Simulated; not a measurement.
# Bi2Te2Pb2S3 (P-3m1): a many-body input that goes wrong, and its mend

A first try at the G0W0 gap of Bi2Te2Pb2S3 (P-3m1), what the program said, and an input that works.

Main program and level: unnamed code; G0W0 on PBE, plane waves, PAW.

## Step 1: Set-up

Symmetry: P-3m1, No. 164, trigonal system. The conventional cell has a = 4.258 Å, b = 4.258 Å, c = 16.943 Å, α = 90.00°, β = 90.00°, γ = 120.00°. Nearest to Bi lie 3 S at 3.02 Å and 3 Te at 3.04 Å. Te has 3 Bi at 3.04 Å nearest. Nearest to Pb lie 6 S at 2.99 to 3.00 Å. S has 3 Pb at 2.99 Å and 3 Bi at 3.02 Å nearest. Nearest to S lie 6 Pb at 3.00 Å. Farther neighbours and most contacts between anions are not listed.

As a file:

```cif
data_structure
_symmetry_space_group_name_H-M 'P 1'
_symmetry_Int_Tables_number 1
_cell_length_a 4.2579
_cell_length_b 4.2579
_cell_length_c 16.9431
_cell_angle_alpha 90.000
_cell_angle_beta 90.000
_cell_angle_gamma 120.000
_cell_volume 266.02
loop_
_atom_site_label
_atom_site_type_symbol
_atom_site_fract_x
_atom_site_fract_y
_atom_site_fract_z
_atom_site_occupancy
Bi1 Bi 0.00000 0.00000 0.19477 1
Bi2 Bi 0.00000 0.00000 0.80523 1
Te3 Te 0.33333 0.66667 0.91060 1
Te4 Te 0.66667 0.33333 0.08940 1
Pb5 Pb 0.33333 0.66667 0.60123 1
Pb6 Pb 0.66667 0.33333 0.39877 1
S7 S 0.33333 0.66667 0.29817 1
S8 S 0.66667 0.33333 0.70183 1
S9 S 0.00000 0.00000 0.50000 1
```

The cell and positions come from the Crystallography Open Database and are kept as given unless a step says otherwise. Spin-orbit coupling is left out unless a step names it. The default PAW set here is soft_2. Its files were made with PBE.

## Step 2: First try

File input.yaml:

```yaml
crystal:
  lattice:
    - [4.25788, 0.0, 0.0]
    - [-2.12894, 3.6874322463, 0.0]
    - [0.0, 0.0, 16.9431]
  atoms:
    - { symbol: Bi, position: [0.0, 0.0, 0.19477] }
    - { symbol: Bi, position: [0.0, 0.0, 0.80523] }
    - { symbol: Te, position: [0.3333333333, 0.6666666667, 0.9106] }
    - { symbol: Te, position: [0.6666666667, 0.3333333333, 0.0894] }
    - { symbol: Pb, position: [0.3333333333, 0.6666666667, 0.60123] }
    - { symbol: Pb, position: [0.6666666667, 0.3333333333, 0.39877] }
    - { symbol: S, position: [0.3333333333, 0.6666666667, 0.29817] }
    - { symbol: S, position: [0.6666666667, 0.3333333333, 0.70183] }
    - { symbol: S, position: [0.0, 0.0, 0.5] }
kpoints:
  mp_grid: { grid: [6, 6, 1] }
hamiltonian:
  xc: pbe
scf:
  occupations: { method: fixed }
gw:
  n_empty_bands: 2
  ecut_chi: 80
  qp_bands: [v3, c3]
  qp_kpoints: band_edges
  screening: { model: contour_deformation }
```

On the command line:

```
$ dft run input.yaml --threads 3 --pin off --max-ram 64512MiB --backend cuda --events-out ev --progress --plain --runs-dir out --devices 1 --max-vram 24GiB  # rebuilt from the run's record
```

Numbers of over 12 decimals in the logs are rounded to 6 here.

The log of the run:

```text
Error: invalid value for `gw.qp_bands`: [v3, c3] must end among the 56 bands that are solved (gw.n_empty_bands), of which c2 is the highest
```

Run time: 0.1 s. Hardware: 3 threads of AMD EPYC 7R13 (Zen 3), shared host; peak memory 0.12 GiB.

**Diagnosis.**

The input was rejected at the start.

The program's message: “Error: invalid value for `gw.qp_bands`: [v3, c3] must end among the 56 bands that are solved (gw.n_empty_bands), of which c2 is the highest”

The fault: two empty bands. The screening and the self-energy are sums over empty states, and two bands hold almost none of them; where the cut also splits a degenerate level, the program refuses for that.

## Step 3: A better input

Now the one-shot GW correction: screening in the RPA, then the self-energy of the levels asked for.

Changes to input.yaml since step 2:

```diff
@@ -22,4 +22,4 @@
 gw:
-  n_empty_bands: 2
-  ecut_chi: 80
+  n_empty_bands: 369
+  ecut_chi: 72
   qp_bands: [v3, c3]
```

The log of the run:

```text
GPUs: using 1 of 1 available (devices: 1).
[...]
device memory: the entry about to start is reckoned to put 4.3 GiB on a device that reports 74.5 GiB free (of which the cap on the GPU budget leaves the run 24.0 GiB)
GPU FFT provider: cuFFT
GPU libraries: cuBLAS 13.8.2, cuFFT 12.4.0, cuSOLVER 12.3.4
Crystal: 9 atoms, lattice volume = 266.018 Å³
Basis set: ecut = 420 eV, 5175 PW (Γ)
Bands: 65, of which v1, the nominal top of the filled ones, is band 54 counted from 1 (53 counted from 0)
Symmetry: 12 space group operations
[...]
k-points: 7 of 36
[...]
GPU buffer pool allocated for 108000 grid points (all kernels)
GPU transforms: local potential and band sums: pruned to the plane-wave sphere, on 30×30×120
[...]
SCF iter   1: F=—  HF=-65275.660896 eV  |F-HF|=—  |Δ(HF+E_count)|=         —  Δρ=1.05e-3  dr2=5.82e-3  ethr=1.77e-3  ⟨swp⟩=5.1  Hψ=1587  notcnv=0  defer=60
[...]
0    52      7.4908   -15.6213     1.3423   -14.0906  0.7291     7.2987     7.3023  root
     0    53      7.4908   -15.6213     1.3423   -14.0906  0.7291     7.2987     7.3023  root
     0    54      8.3086   -15.9390     0.8054   -15.0730  0.7382     8.2478     8.2479  root
     0    55      8.6886    -8.7686    -3.0436   -11.9169  0.7611     8.7940     8.7933  root
     0    56      9.5979   -10.0533    -2.9968   -13.2127  0.7480     9.7628     9.7604  root
     0    57      9.7856    -9.5870    -3.0761   -12.8509  0.7491     9.9769     9.9733  root
     1    52      7.3692   -15.9411     1.5374   -14.2267  0.7238     7.1890     7.1921  root
     1    53      7.4101   -16.0578     1.5218   -14.4100  0.7218     7.2828     7.2841  root
[...]
6    54      7.5064   -16.8616     1.6902   -15.0643  0.7204     7.3984     7.3993  root
     6    55      9.9863    -9.0796    -3.3207   -12.5793  0.7483    10.1685    10.1652  root
     6    56      9.9863    -9.0796    -3.3207   -12.5793  0.7483    10.1685    10.1652  root
     6    57     10.3304    -8.7990    -3.4598   -12.4537  0.7478    10.5295    10.5253  root
[key lines of the parts left out:]
SCF converged after 8 iterations
Free energy (F): -65275.659028 eV
Fermi energy:    8.308601 eV
```

The job ended after 9.5 s (1 × NVIDIA H100 80GB HBM3 (shared by 3 runs) with 3 threads; peak memory 1.7 GiB; 16 s of CPU time).

This step gave:

```yaml
bands_summed: 423
rpa_eps_infinity_on_this_mesh_eigenvalues: 19.02, 19.02, 27.85
plane_waves_in_the_screening_matrix: 341
q_points_in_the_mesh: 36
g0w0_gap_on_the_mesh: 0.5453 eV
k_of_the_valence_top: 0, 0, 0
k_of_the_conduction_bottom: 0, 0, 0
starting_gap_on_the_mesh: 0.3800 eV
z_at_the_valence_top: 0.7382
z_at_the_conduction_bottom: 0.7611
least_direct_g0w0_gap_on_the_computed_points: 0.5453 eV
```

The gap on the mesh goes from 0.38 eV to 0.55 eV, a correction of +0.17 eV. Between the two edge states, bare exchange in place of the xc potential would open the gap by 4.01 eV, and correlation takes back 3.85 eV.

## Step 4: What came out

| Property | Result |
| --- | --- |
| first try | refused after 0.1 s |
| better run | G0W0 gap on the mesh 0.55 eV (6×6×1 mesh, 369 empty bands, screening to 72 eV) |

The second run differs in: empty bands and screening cutoff (eV). Bands and cutoff are finite, so the gap is not at the basis limit. The miss can reach some tenths of an eV and take either sign; the mesh is an error of its own. The 6×6×1 mesh is coarse for this cell (its supercell is 17 Å along the shortest edge). The RPA ε∞ on it, from the PBE start, is 19.02 and 27.85; such meshes misread the long-range screening, most where the gap is narrow. Where an edge is built on 6p states of lead, bismuth or thallium, scalar-relativistic gaps usually stand too wide, by a few tenths to over one eV. With atoms this heavy and so narrow a gap, spin-orbit coupling can invert the bands. These scalar-relativistic gaps are then model values, not to be set against experiment, and a spin-orbit change taken from DFT can't simply be added.

[Paths, hosts, dates, memory and timing lines, banners, echoed tables and standing remarks are left out of the program output.]

[Logs are printed without paths, hosts, clocks, repeated set-up lines and the standing remarks that a program may print on its own settings, such as how far it seeks lower states.]

[Runs of the session that timed out or met a known fault of the program may be left out.]

[Cells called generated may have been cut or substituted from an entry of the Crystallography Open Database or the Materials Project.]

[Hosts, paths, dates, database ids (printed as entryN), source tags and the programs' standing remarks are cut or masked in the printed files.]
